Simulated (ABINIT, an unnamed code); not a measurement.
# TlBr (Pm-3m): Bethe-Salpeter spectra with ABINIT, part 2 of 3

Wanted: excitons and ε₂ of TlBr (Pm-3m), with cost.

ABINIT 10.8.3.22 (patched build) and the unnamed code; PBE and many-body steps on it, plane waves. Known limits of the many-body steps: not at the basis limit; exchange with frozen shells missing; no spin-orbit coupling; coarse k mesh; bindings not settled in the k mesh.

So far. Step 4 (Self-energy, 2×2×2 mesh, 40 bands, screening to 98 eV): The gap on the mesh goes from 1.86 eV to 2.27 eV, a correction of +0.41 eV. Step 5 (Excitons): The lowest state lies at 2.113 eV, 0.157 eV under the direct gap.

## Step 6: Triplet (no exchange term)

Level of this step: Bethe-Salpeter equation on PBE with a scissors shift, plane waves, norm-conserving pseudopotentials (ABINIT).

Input file run.abi:

```
acell 3*1.0 Angstrom
rprim 
  3.980000000000 0.000000000000 0.000000000000
  0.000000000000 3.980000000000 0.000000000000
  0.000000000000 0.000000000000 3.980000000000
ntypat 2
znucl 81 35
natom 2
typat 1 2
xred 
  0.000000000000 0.000000000000 0.000000000000
  0.500000000000 0.500000000000 0.500000000000
pp_dirpath "pseudos"
pseudos "Tl.upf, Br.upf"
ecut 27
ngkpt 2 2 2
nshiftk 1
shiftk 0 0 0
kptopt 1
chksymbreak 0
istwfk *1
occopt 1
irdwfk 1
optdriver 99
bs_calctype 1
mbpt_sciss 0.407 eV
bs_loband 7
nband 13
bs_exchange_term 0
bs_coulomb_term 11
bs_coupling 0
bs_algorithm 1
bs_freq_mesh 0 6 0.05 eV
zcut 0.15 eV
ecuteps 3.6
ecutwfn 13.5
inclvkb 2
irdscr 1
indata_prefix "in"
outdata_prefix "out"
tmpdata_prefix "tmp"
```

Command:

```bash
$ abinit run.abi > log
```

Numbers of over 12 decimals in the logs are rounded to 6 here.

Output:

```text
.Version 10.8.3.22 of ABINIT. v10.8.2 released Aug 2026.

 Symmetries : space group Pm -3 m (#221); Bravais cP (primitive cubic)
[... echo of the input left out ...]
== DATASET  1 ==================================================================
-   mpi_nproc: 1, omp_nthreads: -1 (-1 if OMP is not activated)

--- !DatasetInfo
iteration_state: {dtset: 1, }
dimensions: {natom: 2, nkpt: 4, mband: 13, nsppol: 1, nspinor: 1, nspden: 1, mpw: 1024, }
cutoff_energies: {ecut:  13.5, pawecutdg:  -1.0, }
electrons: {nelect:   2.00000000E+01, charge:   0.00000000E+00, occopt:   1.00000000E+00, tsmear:   1.00000000E-02, }

 Exciton: Calculation of dielectric properties by solving the Bethe-Salpeter equation
 in frequency domain and reciprocal space on a transitions basis set.
 Based on a program developed by L. Reining, V. Olevano, F. Sottile,
 S. Albrecht, and G. Onida. Incorporated in ABINIT by M. Giantomassi.

.Using double precision arithmetic ; gwpc =  8

[... cell and pseudopotentials left out ...]
--------------------------------------------------------------------------------

 ==== K-mesh for the wavefunctions ====
 Number of points in the irreducible wedge :     4
[... list of points left out ...]
 Together with 48 symmetry operations and time-reversal symmetry
 yields     8 points in the full Brillouin Zone.

 ==== Q-mesh for the screening function ====
 Number of points in the irreducible wedge :     4
[... list of points left out ...]
 Together with 48 symmetry operations and time-reversal symmetry
 yields     8 points in the full Brillouin Zone.

 vcoul_init : cutoff-mode = AUXILIARY_FUNCTION
 q-points for optical limit:   1
     1)      0.000010    0.000020    0.000030
 setmesh: FFT mesh size selected  =    20x   20x   20
[...]
q = (  0.000000  0.000000  1.197022) [r.l.u.]
 Number of electrons calculated from density =   19.9683; Expected =   20.0000
 average of density, n =  0.046935
 r_s =    1.7198
 omega_plasma =   20.8979 [eV]

. Writing resonant excitonic Hamiltonian on file out_BSR; file size=   0.00 [Gb].
 Direct diagonalization of the resonant excitonic Hamiltonian, Matrix size= 96
. Using LAPACK sequential version.
 Excitonic eigenvalues in eV up to n=   32
   1.95258   1.95612   1.95617   2.68315   2.68336   2.68339   2.91924   2.91925
   2.91934   4.17574   4.17574   4.17577   4.20844   4.20844   4.20844   4.22157
   4.27202   4.27203   4.79309   4.80962   4.80967   5.63121   5.63319   5.63667
   5.76898   5.76909   5.77140   5.78592   5.79147   5.79153   6.01313   6.01340

 First excitonic eigenvalue=    1.95 [eV]
 Last  excitonic eigenvalue=   12.10 [eV]

 GW  direct gap       2.27  0.00 [eV]
 EXC direct gap       1.95  0.00 [eV]
 EXC binding energy   0.32  0.00 [eV]

 Excitonic eigenvalues up to the GW energy gap [eV]
  1 (  1.95  0.00)
  2 (  1.96  0.00)
  3 (  1.96  0.00)

 Macroscopic dielectric function:
 omega [eV] <KS_RPA_nlf>  <GW_RPA_nlf>  <BSE>
   0.0000  16.9364   0.0000  14.7502   0.0000  18.3270   0.0000
   0.0500  16.9434   0.0425  14.7543   0.0252  18.3350   0.0490
   0.1000  16.9642   0.0853  14.7668   0.0506  18.3590   0.0983
[...]
0.4000  17.3959   0.3661  15.0221   0.2122  18.8566   0.4214
   0.4500  17.5238   0.4205  15.0966   0.2420  19.0038   0.4837

 Writing KS-RPA macroscopic dielectric function without local fields to file: out_RPA_NLF_MDF
 Writing GW-RPA macroscopic dielectric function without local fields to file: out_GW_NLF_MDF
 Writing EXC Macroscopic dielectric function to file: out_EXC_MDF

== END DATASET(S) ==============================================================
================================================================================

 -outvars: echo values of variables after computation  --------
           etotal      0.0000000000E+00
            nband          13
             nkpt           4
          spgroup         221
 [... the other variables as echoed above ...]

 Calculation completed.
```

Hardware: 1 MPI rank of Arm Neoverse V2, shared host.

The lowest triplet lies at 1.953 eV; without spin-orbit coupling triplets are dark, so no spectrum is read.

## Step 7: Beyond Tamm-Dancoff

run.abi: that of step 6 with these lines changed.

```diff
@@ -28,5 +28,5 @@
 nband 13
-bs_exchange_term 0
+bs_exchange_term 1
 bs_coulomb_term 11
-bs_coupling 0
+bs_coupling 1
 bs_algorithm 1
```

Command:

```bash
$ abinit run.abi > log
```

Output:

```text
.Version 10.8.3.22 of ABINIT. v10.8.2 released Aug 2026.

 Symmetries : space group Pm -3 m (#221); Bravais cP (primitive cubic)
[... echo of the input left out ...]
== DATASET  1 ==================================================================
-   mpi_nproc: 1, omp_nthreads: -1 (-1 if OMP is not activated)

--- !DatasetInfo
iteration_state: {dtset: 1, }
dimensions: {natom: 2, nkpt: 4, mband: 13, nsppol: 1, nspinor: 1, nspden: 1, mpw: 1024, }
cutoff_energies: {ecut:  13.5, pawecutdg:  -1.0, }
electrons: {nelect:   2.00000000E+01, charge:   0.00000000E+00, occopt:   1.00000000E+00, tsmear:   1.00000000E-02, }

 Exciton: Calculation of dielectric properties by solving the Bethe-Salpeter equation
 in frequency domain and reciprocal space on a transitions basis set.
 Based on a program developed by L. Reining, V. Olevano, F. Sottile,
 S. Albrecht, and G. Onida. Incorporated in ABINIT by M. Giantomassi.

.Using double precision arithmetic ; gwpc =  8

[... cell and pseudopotentials left out ...]
--------------------------------------------------------------------------------

 ==== K-mesh for the wavefunctions ====
 Number of points in the irreducible wedge :     4
[... list of points left out ...]
 Together with 48 symmetry operations and time-reversal symmetry
 yields     8 points in the full Brillouin Zone.

 ==== Q-mesh for the screening function ====
 Number of points in the irreducible wedge :     4
[... list of points left out ...]
 Together with 48 symmetry operations and time-reversal symmetry
 yields     8 points in the full Brillouin Zone.

 vcoul_init : cutoff-mode = AUXILIARY_FUNCTION
 q-points for optical limit:   1
     1)      0.000010    0.000020    0.000030
 setmesh: FFT mesh size selected  =    20x   20x   20
[...]
q = (  1.197022  0.000000  0.000000) [r.l.u.]
 q = (  0.000000  1.197022  0.000000) [r.l.u.]
 q = (  0.000000  0.000000  1.197022) [r.l.u.]
 q = (  1.197022  0.000000  0.000000) [r.l.u.]
 q = (  0.000000  1.197022  0.000000) [r.l.u.]
 q = (  0.000000  0.000000  1.197022) [r.l.u.]
 Number of electrons calculated from density =   19.9683; Expected =   20.0000
 average of density, n =  0.046935
 r_s =    1.7198
 omega_plasma =   20.8979 [eV]

. Writing resonant excitonic Hamiltonian on file out_BSR; file size=   0.00 [Gb].
. Writing coupling excitonic Hamiltonian on file out_BSC; file size=   0.00 [Gb].
. Direct diagonalization of the full excitonic Hamiltonian, Matrix size= 192
. Using LAPACK sequential version to solve FHv = ev with H positive definite.
 First excitonic eigenvalue:    2.10 [eV].
 Last  excitonic eigenvalue:   12.32 [eV].

 GW  direct gap       2.27  0.00 [eV]
 EXC direct gap       2.10  0.00 [eV]
 EXC binding energy   0.17  0.00 [eV]

 Excitonic eigenvalues up to the GW energy gap [eV]
 97 (  2.10  0.00)
 98 (  2.10  0.00)
 99 (  2.10  0.00)

 Macroscopic dielectric function:
 omega [eV] <KS_RPA_nlf>  <GW_RPA_nlf>  <BSE>
   0.0000  16.9364   0.0000  14.7502   0.0000  16.1640  -0.0000
   0.0500  16.9434   0.0425  14.7543   0.0252  16.1701   0.0370
   0.1000  16.9642   0.0853  14.7668   0.0506  16.1883   0.0743
[...]
0.4000  17.3959   0.3661  15.0221   0.2122  16.5638   0.3153
   0.4500  17.5238   0.4205  15.0966   0.2420  16.6742   0.3609

 Writing KS-RPA macroscopic dielectric function without local fields to file: out_RPA_NLF_MDF
 Writing GW-RPA macroscopic dielectric function without local fields to file: out_GW_NLF_MDF
 Writing EXC Macroscopic dielectric function to file: out_EXC_MDF

== END DATASET(S) ==============================================================
================================================================================

 -outvars: echo values of variables after computation  --------
           etotal      0.0000000000E+00
            nband          13
             nkpt           4
          spgroup         221
 [... the other variables as echoed above ...]

 Calculation completed.
```

This step gave:

| Quantity | Value |
| --- | --- |
| direct gap of the transition levels | 2.270 eV |
| transitions in the window | 96 |
| lowest state | 2.1 eV |
| binding of the lowest state below the direct gap | 0.1700 eV |
| Coulomb term of one mesh cell | 0.3222 eV |

The binding is 0.53 times the screened Coulomb term of one mesh cell (0.32 eV), so it is not shown settled.

The lowest state lies at 2.100 eV, 0.170 eV under the direct gap.

## Step 8: RPA with local fields (no direct term)

run.abi: that of step 7 with these lines changed.

```diff
@@ -29,6 +29,6 @@
 bs_exchange_term 1
-bs_coulomb_term 11
-bs_coupling 1
-bs_algorithm 1
-bs_freq_mesh 0 6 0.05 eV
+bs_coulomb_term 0
+bs_coupling 0
+bs_algorithm 2
+bs_freq_mesh 0 8 0.05 eV
 zcut 0.15 eV
@@ -38,2 +38,4 @@
 irdscr 1
+bs_haydock_niter 300
+bs_haydock_tol -0.02 0
 indata_prefix "in"
```

Command:

```bash
$ abinit run.abi > log
```

Output:

```text
.Version 10.8.3.22 of ABINIT. v10.8.2 released Aug 2026.

 Symmetries : space group Pm -3 m (#221); Bravais cP (primitive cubic)
[... echo of the input left out ...]
== DATASET  1 ==================================================================
-   mpi_nproc: 1, omp_nthreads: -1 (-1 if OMP is not activated)

--- !DatasetInfo
iteration_state: {dtset: 1, }
dimensions: {natom: 2, nkpt: 4, mband: 13, nsppol: 1, nspinor: 1, nspden: 1, mpw: 1024, }
cutoff_energies: {ecut:  13.5, pawecutdg:  -1.0, }
[...]
0.0500  16.9434   0.0425  14.7543   0.0252  13.9525   0.0215
   0.1000  16.9642   0.0853  14.7668   0.0506  13.9632   0.0431
[...]
0.4000  17.3959   0.3661  15.0221   0.2122  14.1806   0.1801
   0.4500  17.5238   0.4205  15.0966   0.2420  14.2439   0.2051

== END DATASET(S) ==============================================================
================================================================================

 -outvars: echo values of variables after computation  --------
           etotal      0.0000000000E+00
            nband          13
             nkpt           4
          spgroup         221
 [... the other variables as echoed above ...]

 Calculation completed.
```

This step gave:

| Quantity | Value |
| --- | --- |
| direct gap of the transition levels | 2.270 eV |
| transitions in the window | 96 |

The ε₂ has structure finer than the step of the table below, so its rows give means over 0.25 eV, whole bins alone (the curve runs from 0 to 7.95 eV). Peaks (eV: height): BSE 2.400: 38.5, 3.150: 53.8, 4.600: 19.2, 6.350: 19.4; no electron-hole interaction 2.250: 42.3, 3.050: 50.3, 4.450: 19.7, 5.300: 12.1, 6.200: 19.5; Kohn-Sham, no shift 1.850: 42.7, 2.650: 50.8, 4.050: 19.9, 4.900: 12.2, 5.750: 19.4.

Mean over the three Cartesian directions of q; broadening 0.15 eV; transition window only. Limits: finite bands, cutoff and mesh; exchange with frozen shells missing; no spin-orbit coupling; coarse k mesh. The ε₂ by photon energy; means over each step:

```
photon energy (eV)    BSE  no electron-hole interaction  Kohn-Sham, no shift
              0.25  0.110                         0.129                0.220
              0.50  0.232                         0.275                0.483
              0.75  0.383                         0.459                0.857
              1.00  0.590                         0.720                 1.50
              1.25  0.908                          1.14                 2.90
              1.50   1.47                          1.95                 7.43
              1.75   2.70                          3.98                 28.1
              2.00   6.57                          12.1                 26.6
              2.25   24.4                          35.3                 12.3
              2.50   25.9                          17.7                 27.7
              2.75   13.1                          14.1                 36.5
              3.00   31.8                          39.0                 10.2
              3.25   36.1                          24.1                 4.38
              3.50   9.79                          6.93                 3.38
              3.75   4.26                          3.74                 5.38
              4.00   3.21                          3.64                 15.5
              4.25   4.80                          8.16                 9.73
              4.50   14.3                          16.4                 4.28
              4.75   10.2                          6.31                 7.34
              5.00   3.42                          4.48                 8.95
              5.25   3.05                          9.70                 4.04
              5.50   5.30                          6.38                 6.22
              5.75   3.28                          4.02                 16.2
              6.00   4.05                          9.80                 7.56
              6.25   13.0                          15.1                 3.48
              6.50   11.7                          4.90                 5.78
              6.75   4.33                          3.83                 3.76
              7.00   6.67                          6.05                 1.63
              7.25   5.46                          2.49                 2.19
              7.50   1.93                          1.59                 2.37
              7.75   1.80                          2.68                 1.22
```

## Step 9: Dielectric constant by perturbation theory

This step: unnamed code; DFT, PBE, linear response to an electric field, plane waves, PAW.

The response to a uniform field gives ε∞, a yardstick for the screening that GW builds on its mesh.

Input file input.yaml:

```yaml
crystal:
  lattice:
    - [3.98, 0.0, 0.0]
    - [0.0, 3.98, 0.0]
    - [0.0, 0.0, 3.98]
  atoms:
    - { symbol: Tl, position: [0.0, 0.0, 0.0] }
    - { symbol: Br, position: [0.5, 0.5, 0.5] }
kpoints:
  mp_grid: { grid: [6, 6, 6] }
hamiltonian:
  xc: pbe
scf:
  occupations: { method: fixed }
dielectric: {}
```

Command:

```bash
$ dft run input.yaml --threads 1 --pin off --max-ram 1382MiB --backend cpu --events-out ev --progress --plain --runs-dir out
```

Output:

```text
Engine: dft, aarch64-unknown-linux-gnu
Pseudopotentials: kind: paw
Pseudopotential: Tl, paw, valence charge 13, recommended cutoff 420 eV (normal), Tl.paw
Pseudopotential: Br, paw, valence charge 7, recommended cutoff 420 eV (normal), Br.paw
Functional definition: PBE
  parameter kappa = 0.804
  parameter beta = 0.066725
  exchange = pbe_x(kappa = kappa, mu = beta*pi^2/3)
  correlation = pbe_c(beta = beta)
[...]
site 0:
         2.10834    0.00000    0.00000
         0.00000    2.10834   -0.00000
         0.00000   -0.00000    2.10834
    site 1:
        -2.10834   -0.00000    0.00000
        -0.00000   -2.10834    0.00000
         0.00000    0.00000   -2.10834
  Z* charge neutrality: 5.021e-3 e pre-enforcement
  solved inside a basis spanned on kpoints, on 6×6×6 k-points, its susceptibility summed on 10×10×10: ε∞ is read to err by 2.3e-2, Z* by 1.9e-2 e (field_mesh: kpoints solves on kpoints); Z* is corrected for what the basis lacks
[key lines of the parts left out:]
SCF converged after 12 iterations
Free energy (F): -14228.993410 eV
Fermi energy:    5.156059 eV
```

The job ended after 16 s (1 thread; peak memory 0.4 GiB).

The field response gives a mean ε∞ of 6.04, which the model screening below takes as its input.

## Step 10: Model screening

This step: ABINIT 10.8.3.22 (patched build); Bethe-Salpeter equation on PBE with a scissors shift, plane waves, norm-conserving pseudopotentials.

run.abi: that of step 8 with these lines changed.

```diff
@@ -29,3 +29,3 @@
 bs_exchange_term 1
-bs_coulomb_term 0
+bs_coulomb_term 21
 bs_coupling 0
@@ -37,3 +37,4 @@
 inclvkb 2
-irdscr 1
+mdf_epsinf 6.04
+irdden 1
 bs_haydock_niter 300
```

Command:

```bash
$ abinit run.abi > log
```

Output:

```text
.Version 10.8.3.22 of ABINIT. v10.8.2 released Aug 2026.

 Symmetries : space group Pm -3 m (#221); Bravais cP (primitive cubic)
[... echo of the input left out ...]
== DATASET  1 ==================================================================
-   mpi_nproc: 1, omp_nthreads: -1 (-1 if OMP is not activated)

--- !DatasetInfo
iteration_state: {dtset: 1, }
dimensions: {natom: 2, nkpt: 4, mband: 13, nsppol: 1, nspinor: 1, nspden: 1, mpw: 1024, }
cutoff_energies: {ecut:  13.5, pawecutdg:  -1.0, }
[...]
0.0500  16.9434   0.0425  14.7543   0.0252  19.4008   0.0676
   0.1000  16.9642   0.0853  14.7668   0.0506  19.4337   0.1358
[...]
0.4000  17.3959   0.3661  15.0221   0.2122  20.1239   0.5974
   0.4500  17.5238   0.4205  15.0966   0.2420  20.3312   0.6912

== END DATASET(S) ==============================================================
================================================================================

 -outvars: echo values of variables after computation  --------
           etotal      0.0000000000E+00
            nband          13
             nkpt           4
          spgroup         221
 [... the other variables as echoed above ...]

 Calculation completed.
```

This step gave:

| Property | Result |
| --- | --- |
| direct gap of the transition levels | 2.270 eV |
| transitions in the window | 96 |
| Coulomb term of one mesh cell | 0.8510 eV |

## Step 11: Empty states on the mesh, 4×4×4 mesh, 24 bands

This step: DFT, PBE, plane waves, norm-conserving pseudopotentials.

Input file run.abi:

```
acell 3*1.0 Angstrom
rprim 
  3.980000000000 0.000000000000 0.000000000000
  0.000000000000 3.980000000000 0.000000000000
  0.000000000000 0.000000000000 3.980000000000
ntypat 2
znucl 81 35
natom 2
typat 1 2
xred 
  0.000000000000 0.000000000000 0.000000000000
  0.500000000000 0.500000000000 0.500000000000
pp_dirpath "pseudos"
pseudos "Tl.upf, Br.upf"
ecut 27
ngkpt 4 4 4
nshiftk 1
shiftk 0.11 0.21 0.31
kptopt 3
chksymbreak 0
iscf -2
irdden 1
istwfk *1
nband 24
nbdbuf 4
tolwfr 1e-09
nstep 60
prtvol 0
indata_prefix "in"
outdata_prefix "out"
tmpdata_prefix "tmp"
```

Command:

```bash
$ abinit run.abi > log
```

Output:

```text
.Version 10.8.3.22 of ABINIT. v10.8.2 released Aug 2026.

 Symmetries : space group Pm -3 m (#221); Bravais cP (primitive cubic)
[... echo of the input left out ...]
== DATASET  1 ==================================================================
-   mpi_nproc: 1, omp_nthreads: -1 (-1 if OMP is not activated)

--- !DatasetInfo
iteration_state: {dtset: 1, }
dimensions: {natom: 2, nkpt: 64, mband: 24, nsppol: 1, nspinor: 1, nspden: 1, mpw: 2871, }
cutoff_energies: {ecut:  27.0, pawecutdg:  -1.0, }
[...]
-0.42345   -0.29047   -0.29027   -0.28430   -0.28425   -0.28417   -0.09324    0.03014
   0.03316    0.03960    0.31350    0.32377    0.33422    0.35640    0.37085    0.50892
   0.56107    0.56489    0.58703    0.61836    0.63786    0.65875    0.69655    0.71637
 prteigrs : prtvol=0 or 1, do not print more k-points.

== END DATASET(S) ==============================================================
================================================================================

 -outvars: echo values of variables after computation  --------
            nband          24
             nkpt          64
          spgroup         221
 [... the other variables as echoed above ...]

 Calculation completed.
```

This step gave:

| Item | Value |
| --- | --- |
| gap | 2.385 eV |
| k of the valence top | 0.0275, -0.4475, 0.0775 |
| k of the conduction bottom | -0.4725, 0.0525, 0.0775 |
| least direct gap | 2.392 eV |
| k points computed | 64 |
| lowest point of the top converged band, above the valence top | 14.22 eV |

On this mesh the gap is 2.385 eV.

[end of part 2 of 3]

[Paths, hosts, dates, memory and timing lines, banners, echoed tables and standing remarks are left out of the program output.]

[Logs are printed without paths, hosts, clocks, repeated set-up lines and the standing remarks that a program may print on its own settings, such as how far it seeks lower states.]

[Runs of the session that timed out or met a known fault of the program may be left out.]

[Hosts, paths, dates, database ids (printed as entryN), source tags and the programs' standing remarks are cut or masked in the printed files.]

[G0W0 gaps are taken among the corrected bands and points alone; a level outside them can change the order at an edge.]

[Where the unnamed code stands beside ABINIT at settings called matched, ABINIT's density can come from a denser mesh and the files from another edition; pairs whose starting gaps differed by over 0.03 eV were left out, so agreement reads better than it is.]
